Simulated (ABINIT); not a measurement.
# Ta (Im-3m): phonons and their coupling to the electrons, part 4 of 5

Wanted: the coupling constant λ of Ta (Im-3m) at ambient pressure.

ABINIT 10.8.3; DFT PBEsol, scalar-relativistic, plane waves, PseudoDojo norm-conserving pseudopotentials.

So far. Step 7 (Dispersion): All branches are real along the path. Step 8 (Sums over the zone): At 300 K the heat capacity has reached 97 % of the Dulong-Petit value. The relaxed cell has a = 3.281 Å (conventional setting).

## (10) Coupling on the Fermi surface

The double-delta sum over the Fermi surface is done by tetrahedra, which need no width.

Input file eph.abi:

```
# electron-phonon driver
optdriver 7
eph_task 1
getwfk_filepath "nscfo_WFK"
getddb_filepath "all_DDB"
getdvdb_filepath "all_DVDB"
ddb_ngqpt 4 4 4
eph_intmeth 2
eph_fsewin 0.15
symdynmat 0
dipdip 0
dipquad 0
quadquad 0
ph_ngqpt 12 12 12
ph_nqshift 1
ph_qshift 0.0 0.0 0.0
ph_intmeth 1
ph_smear 3.0 meV
ph_ndivsm 8
ph_nqpath 6
ph_qpath 
    0.0 0.0 0.0
    0.5 -0.5 0.5
    0.0 0.0 0.5
    0.0 0.0 0.0
    0.25 0.25 0.25
    0.5 -0.5 0.5
prtphdos 0

# basis, mesh and filling
ecut 25.0
ngkpt 24 24 24
nshiftk 1
shiftk 0.0 0.0 0.0
istwfk *1
occopt 7
tsmear 0.01
nband 12
nstep 100
diemac 1000000.0
prtebands 0
prtgsr 0

# cell and atoms
acell 3*1.0 Angstrom
rprim 
    -1.64047182 1.64047182 1.64047182
    1.64047182 -1.64047182 1.64047182
    1.64047182 1.64047182 -1.64047182
ntypat 1
znucl 73
natom 1
typat 1
xred 
    0.0 0.0 0.0
pp_dirpath "./pseudo"
pseudos "Ta.upf"
```

Command:

```sh
$ mrgdv merge all_DVDB dfpt_gammao_POT1 dfpt_qo_DS1_POT1 dfpt_qo_DS1_POT2 dfpt_qo_DS2_POT1 dfpt_qo_DS2_POT2 dfpt_qo_DS3_POT1 dfpt_qo_DS3_POT3 dfpt_qo_DS4_POT1 dfpt_qo_DS5_POT1 dfpt_qo_DS6_POT1 dfpt_qo_DS6_POT3 dfpt_qo_DS7_POT1
$ OMP_NUM_THREADS=1 mpirun -n 8 abinit eph.abi > eph.log
```

eph.abo, the main output file:

```text
[banners, grids, parts of the stress and lines that vanish by symmetry left out]
- input  file    -> eph.abi
- output file    -> eph.abo
- root for input  files -> ephi
- root for output files -> epho

 Symmetries : space group Im -3 m (#229); Bravais cI (body-center cubic)
================================================================================
 Values of the parameters that define the memory need of the present run
     intxc =       0    ionmov =       0      iscf =       7    lmnmax =       8
     lnmax =       8     mgfft =      27  mpssoang =       4    mqgrid =    3001
     natom =       1  nloc_mem =       1    nspden =       1   nspinor =       1
    nsppol =       1      nsym =      48    n1xccc =    2501    ntypat =       1
    occopt =       7   xclevel =       2
-    mband =          12        mffmem =           1         mkmem =          52
       mpw =         727          nfft =       19683          nkpt =         413
================================================================================
================================================================================

--------------------------------------------------------------------------------
------------- Echo of variables that govern the present computation ------------
--------------------------------------------------------------------------------
-
- outvars: echo of selected default values
-   iomode0 =  0 , fftalg0 =312 , wfoptalg0 =  0
-
- outvars: echo of global parameters not present in the input file
-  max_nthreads =    1
-
 -outvars: echo values of preprocessed input variables --------
            acell      1.8897261259E+00  1.8897261259E+00  1.8897261259E+00 Bohr
              amu      1.80947900E+02
        ddb_ngqpt        4    4    4
           dipdip           0
          dipquad           0
             ecut      2.50000000E+01 Hartree
       eph_fsewin      1.50000000E-01 Hartree
-          fftalg         312
           istwfk        1    0    0    0    0    0    0    0    0    0
                         0    0    1    0    0    0    0    0    0    0
                         0    0    0    0    0    0    0    0    0    0
                         0    0    0    0    0    0    0    0    0    0
                         0    0    0    0    0    0    0    0    0    0
                       outvar_i_n : Printing only first  50 k-points.
              ixc     -116133
              kpt      0.00000000E+00  0.00000000E+00  0.00000000E+00
                       4.16666667E-02  0.00000000E+00  0.00000000E+00
                       8.33333333E-02  0.00000000E+00  0.00000000E+00
                       1.25000000E-01  0.00000000E+00  0.00000000E+00
                       [...]
                       outvar_i_n : Printing only first  50 k-points.
         kptrlatt       24    0    0      0   24    0      0    0   24
          kptrlen      1.28866345E+02
P           mkmem          52
            natom           1
            nband          12
            ngfft          27      27      27
             nkpt         413
            nstep         100
             nsym          48
           ntypat           1
              occ      2.000000  2.000000  2.000000  2.000000  2.000000  2.000000
                       1.000000  0.000000  0.000000  0.000000  0.000000  0.000000
                       2.000000  2.000000  2.000000  2.000000  2.000000  2.000000
                       1.000000  0.000000  0.000000  0.000000  0.000000  0.000000
                       [...]
                       prtocc : prtvol=0, do not print more k-points.
           occopt           7
        optdriver           7
       ph_intmeth        1
        ph_ndivsm           8
         ph_ngqpt       12   12   12
        ph_nqpath           6
         ph_smear      1.10247967E-04 Hartree
        prtebands           0
           prtgsr           0
         prtphdos           0
         quadquad           0
            rprim     -1.6404718200E+00  1.6404718200E+00  1.6404718200E+00
                       1.6404718200E+00 -1.6404718200E+00  1.6404718200E+00
                       1.6404718200E+00  1.6404718200E+00 -1.6404718200E+00
          spgroup         229
        symdynmat        0
           symrel      1  0  0   0  1  0   0  0  1      -1  0  0   0 -1  0   0  0 -1
                      -1 -1 -1   0  0  1   0  1  0       1  1  1   0  0 -1   0 -1  0
                       0  1  0   1  0  0  -1 -1 -1       0 -1  0  -1  0  0   1  1  1
                       0  0  1  -1 -1 -1   1  0  0       0  0 -1   1  1  1  -1  0  0
                       [...]
            typat      1
              wtk        0.00007    0.00087    0.00087    0.00087    0.00087    0.00087
                         0.00087    0.00087    0.00087    0.00087    0.00087    0.00087
                         0.00043    0.00174    0.00347    0.00347    0.00347    0.00347
                         0.00347    0.00347    0.00347    0.00347    0.00347    0.00347
                       [...]
                       outvars : Printing only first  50 k-points.
            znucl       73.00000

================================================================================

 chkinp: Checking input parameters for consistency.

================================================================================
== DATASET  1 ==================================================================
-   mpi_nproc: 8, omp_nthreads: 1 (-1 if OMP is not activated)

--- !DatasetInfo
iteration_state: {dtset: 1, }
dimensions: {natom: 1, nkpt: 413, mband: 12, nsppol: 1, nspinor: 1, nspden: 1, mpw: 727, }
cutoff_energies: {ecut:  25.0, pawecutdg:  -1.0, }
electrons: {nelect:   1.30000000E+01, charge:   0.00000000E+00, occopt:   7.00000000E+00, tsmear:   1.00000000E-02, }
meta: {optdriver: 7, eph_task: 1, }
...

 mkfilename: getwfk from: nscfo_WFK

 mkfilename: getddb from: all_DDB

 mkfilename: getdvdb from: all_DVDB

- Reading GS states from WFK file: nscfo_WFK
- Reading DDB from file: all_DDB
- Reading DVDB from file: all_DVDB

  ==== Info on the Cryst% object ====
 Real(R)+Recip(G) space primitive vectors, cartesian coordinates (Bohr,Bohr^-1):
 R(1)= -3.1000425  3.1000425  3.1000425  G(1)=  0.0000000  0.1612881  0.1612881
 R(2)=  3.1000425 -3.1000425  3.1000425  G(2)=  0.1612881  0.0000000  0.1612881
 R(3)=  3.1000425  3.1000425 -3.1000425  G(3)=  0.1612881  0.1612881  0.0000000
 Unit cell volume ucvol=  1.1916890E+02 bohr^3
 Angles (23,13,12)=  1.09471221E+02  1.09471221E+02  1.09471221E+02 degrees
 Time-reversal symmetry is present
 Reduced atomic positions [iatom, xred, symbol]:
    1)    0.0000000  0.0000000  0.0000000  Ta

 DDB file with 8 blocks has been read.
- Cannot find dielectric tensor and Born effective charges in DDB file: all_DDB
 Values initialized with zeros.
- Cannot find quadrupole tensor in DDB file: all_DDB
 Values initialized with zeros.
       Homogeneous q point set in the B.Z.
 Grid q points  :       64
  1)   0.00000000E+00  0.00000000E+00  0.00000000E+00
  2)   2.50000000E-01  0.00000000E+00  0.00000000E+00
  3)   5.00000000E-01  0.00000000E+00  0.00000000E+00
  4)  -2.50000000E-01  0.00000000E+00  0.00000000E+00
  5)   0.00000000E+00  2.50000000E-01  0.00000000E+00
  6)   2.50000000E-01  2.50000000E-01  0.00000000E+00
  7)   5.00000000E-01  2.50000000E-01  0.00000000E+00
  8)  -2.50000000E-01  2.50000000E-01  0.00000000E+00
  9)   0.00000000E+00  5.00000000E-01  0.00000000E+00
 10)   2.50000000E-01  5.00000000E-01  0.00000000E+00
 11)   5.00000000E-01  5.00000000E-01  0.00000000E+00
 12)  -2.50000000E-01  5.00000000E-01  0.00000000E+00
 13)   0.00000000E+00 -2.50000000E-01  0.00000000E+00
 14)   2.50000000E-01 -2.50000000E-01  0.00000000E+00
[...]
58)   2.50000000E-01  5.00000000E-01 -2.50000000E-01
 59)   5.00000000E-01  5.00000000E-01 -2.50000000E-01
 60)  -2.50000000E-01  5.00000000E-01 -2.50000000E-01
 61)   0.00000000E+00 -2.50000000E-01 -2.50000000E-01
 62)   2.50000000E-01 -2.50000000E-01 -2.50000000E-01
 63)   5.00000000E-01 -2.50000000E-01 -2.50000000E-01
 64)  -2.50000000E-01 -2.50000000E-01 -2.50000000E-01

 The interatomic forces have been obtained

--- Pseudopotential description ------------------------------------------------
- pspini: atom type   1  psp file is ./pseudo/Ta.upf

   2.82201481E+02                                ecore*ucvol(ha*bohr**3)
--------------------------------------------------------------------------------

 Linear tetrahedron method.
 Mesh step:  10.0 (meV) with npts: 9538
 From emin: -58.6 to emax:  36.7 (eV)
 Number of k-points in the IBZ: 413
 Fermi level:   1.37223354E+01 (eV)
 Total electron DOS at Fermi level in states/eV:   1.30603170E+00
 Total number of electrons at eF:   13.0

- Writing electron DOS to file: epho_EDOS

 ==== Fermi surface info ====
 FS integration done with tetrahedron method
 Total number of k-points in the full mesh: 13824
 For spin: 1
    Number of BZ k-points close to the Fermi surface: 13824 [100.0 %]
    Maximum number of bands crossing the Fermi level: 6
    min band: 5
    Max band: 10

 q-point =    0.000000E+00    0.000000E+00    0.000000E+00
 Mode number    Frequency (Ha)  Linewidth (Ha)  Lambda(q,n)
    1        0.000000E+00    0.000000E+00    0.000000E+00
    2        0.000000E+00    0.000000E+00    0.000000E+00
    3        0.000000E+00    0.000000E+00    0.000000E+00

 q-point =    2.500000E-01    0.000000E+00    0.000000E+00
 Mode number    Frequency (Ha)  Linewidth (Ha)  Lambda(q,n)
    1        2.881204E-04    3.150883E-06    3.399617E-01
    2        3.450368E-04    2.505885E-06    1.885281E-01
    3        5.231821E-04    1.225886E-05    4.011346E-01

 q-point =    5.000000E-01    0.000000E+00    0.000000E+00
 Mode number    Frequency (Ha)  Linewidth (Ha)  Lambda(q,n)
    1        4.282310E-04    4.502383E-06    2.199034E-01
    2        6.531213E-04    7.250643E-06    1.522420E-01
    3        6.653654E-04    3.371424E-05    6.820854E-01

 q-point =    2.500000E-01    2.500000E-01    0.000000E+00
 Mode number    Frequency (Ha)  Linewidth (Ha)  Lambda(q,n)
    1        4.327936E-04    5.964535E-06    2.852073E-01
    2        4.829697E-04    9.040892E-06    3.471500E-01
    3        6.963751E-04    6.986204E-06    1.290329E-01

 q-point =    2.500000E-01    2.500000E-01    2.500000E-01
 Mode number    Frequency (Ha)  Linewidth (Ha)  Lambda(q,n)
    1        5.777051E-04    1.419463E-05    3.809407E-01
    2        5.777051E-04    1.419525E-05    3.809573E-01
[...]
q-point =   -2.500000E-01    2.500000E-01    2.500000E-01
 Mode number    Frequency (Ha)  Linewidth (Ha)  Lambda(q,n)
[...]
3        6.653315E-04    1.198226E-05    2.424423E-01

 q-point =    5.000000E-01    5.000000E-01    2.500000E-01
 Mode number    Frequency (Ha)  Linewidth (Ha)  Lambda(q,n)
    1        5.320477E-04    1.803878E-05    5.707579E-01
    2        6.765288E-04    1.268940E-05    2.483215E-01
    3        7.134659E-04    4.603788E-06    8.100553E-02

 q-point =    5.000000E-01    5.000000E-01    5.000000E-01
 Mode number    Frequency (Ha)  Linewidth (Ha)  Lambda(q,n)
    1        7.766982E-04    1.908261E-06    2.833210E-02
    2        7.766982E-04    1.908126E-06    2.833011E-02
    3        7.766982E-04    2.581437E-06    3.832681E-02

 lambda=   0.8466

== END DATASET(S) ==============================================================
================================================================================

 -outvars: echo values of variables after computation
            acell      1.8897261259E+00  1.8897261259E+00  1.8897261259E+00 Bohr
           etotal      0.0000000000E+00
            fcart      0.0000000000E+00  0.0000000000E+00  0.0000000000E+00
           strten      0.0000000000E+00  0.0000000000E+00  0.0000000000E+00
================================================================================
```

Elapsed: 74 s, on 8 MPI ranks of Arm Neoverse V1, shared host.

Read from the output:

```yaml
electron_phonon_coupling_constant: 0.8466
density_of_states_at_the_fermi_level: 1.306 states/eV/cell
logarithmic_mean_frequency_weighted_by_the_coupling: 159.1 K
```

Couplings of single modes at the solved wavevectors; frequencies and widths converted from Hartree. Mode couplings:

| q (fractions) | mode | frequency (cm⁻¹) | lambda | linewidth (GHz) |
| --- | --- | --- | --- | --- |
| 0.25 0 0 | 1 | 63.2 | 0.34 | 20.73 |
| 0.25 0 0 | 2 | 75.7 | 0.1885 | 16.49 |
| 0.25 0 0 | 3 | 114.8 | 0.4011 | 80.66 |
| 0.5 0 0 | 1 | 94 | 0.2199 | 29.62 |
| 0.5 0 0 | 2 | 143.3 | 0.1522 | 47.71 |
| 0.5 0 0 | 3 | 146 | 0.6821 | 221.8 |
| 0.25 0.25 0 | 1 | 95 | 0.2852 | 39.24 |
| 0.25 0.25 0 | 2 | 106 | 0.3472 | 59.49 |
| 0.25 0.25 0 | 3 | 152.8 | 0.129 | 45.97 |
| 0.25 0.25 0.25 | 1 | 126.8 | 0.3809 | 93.4 |
| 0.25 0.25 0.25 | 2 | 126.8 | 0.381 | 93.4 |
| 0.25 0.25 0.25 | 3 | 126.8 | 0.4108 | 100.7 |
| -0.25 0.25 0.25 | 1 | 105.3 | 0.3116 | 52.71 |
| -0.25 0.25 0.25 | 2 | 105.3 | 0.3106 | 52.52 |
| -0.25 0.25 0.25 | 3 | 146 | 0.2424 | 78.84 |
| 0.5 0.5 0.25 | 1 | 116.8 | 0.5708 | 118.7 |
| 0.5 0.5 0.25 | 2 | 148.5 | 0.2483 | 83.49 |
| 0.5 0.5 0.25 | 3 | 156.6 | 0.081 | 30.29 |
| 0.5 0.5 0.5 | 1 | 170.5 | 0.0283 | 12.56 |
| 0.5 0.5 0.5 | 2 | 170.5 | 0.0283 | 12.55 |
| 0.5 0.5 0.5 | 3 | 170.5 | 0.0383 | 16.99 |

ω_log is not in the output file: it is worked out here from the mode couplings with the weights of the stars. The run also writes an interpolated α²F; it is smeared by 3 meV, which distorts soft spectra, and is not used here.

λ sums to 0.85 on the q mesh, where the acoustic modes at Γ count as zero; the strongest single coupling, 0.68, is that of mode 3 at q = (0.5 0 0) (the Gaussian sums give totals of 0.84 and 0.90).

[end of part 4 of 5]

[Host names and launcher messages were left out of these logs when they were recorded.]

[Logs are printed without paths, hosts, clocks, repeated set-up lines and the standing remarks that a program may print on its own settings, such as how far it seeks lower states.]

[Hosts, paths, dates, database ids (printed as entryN), source tags and the programs' standing remarks are cut or masked in the printed files.]
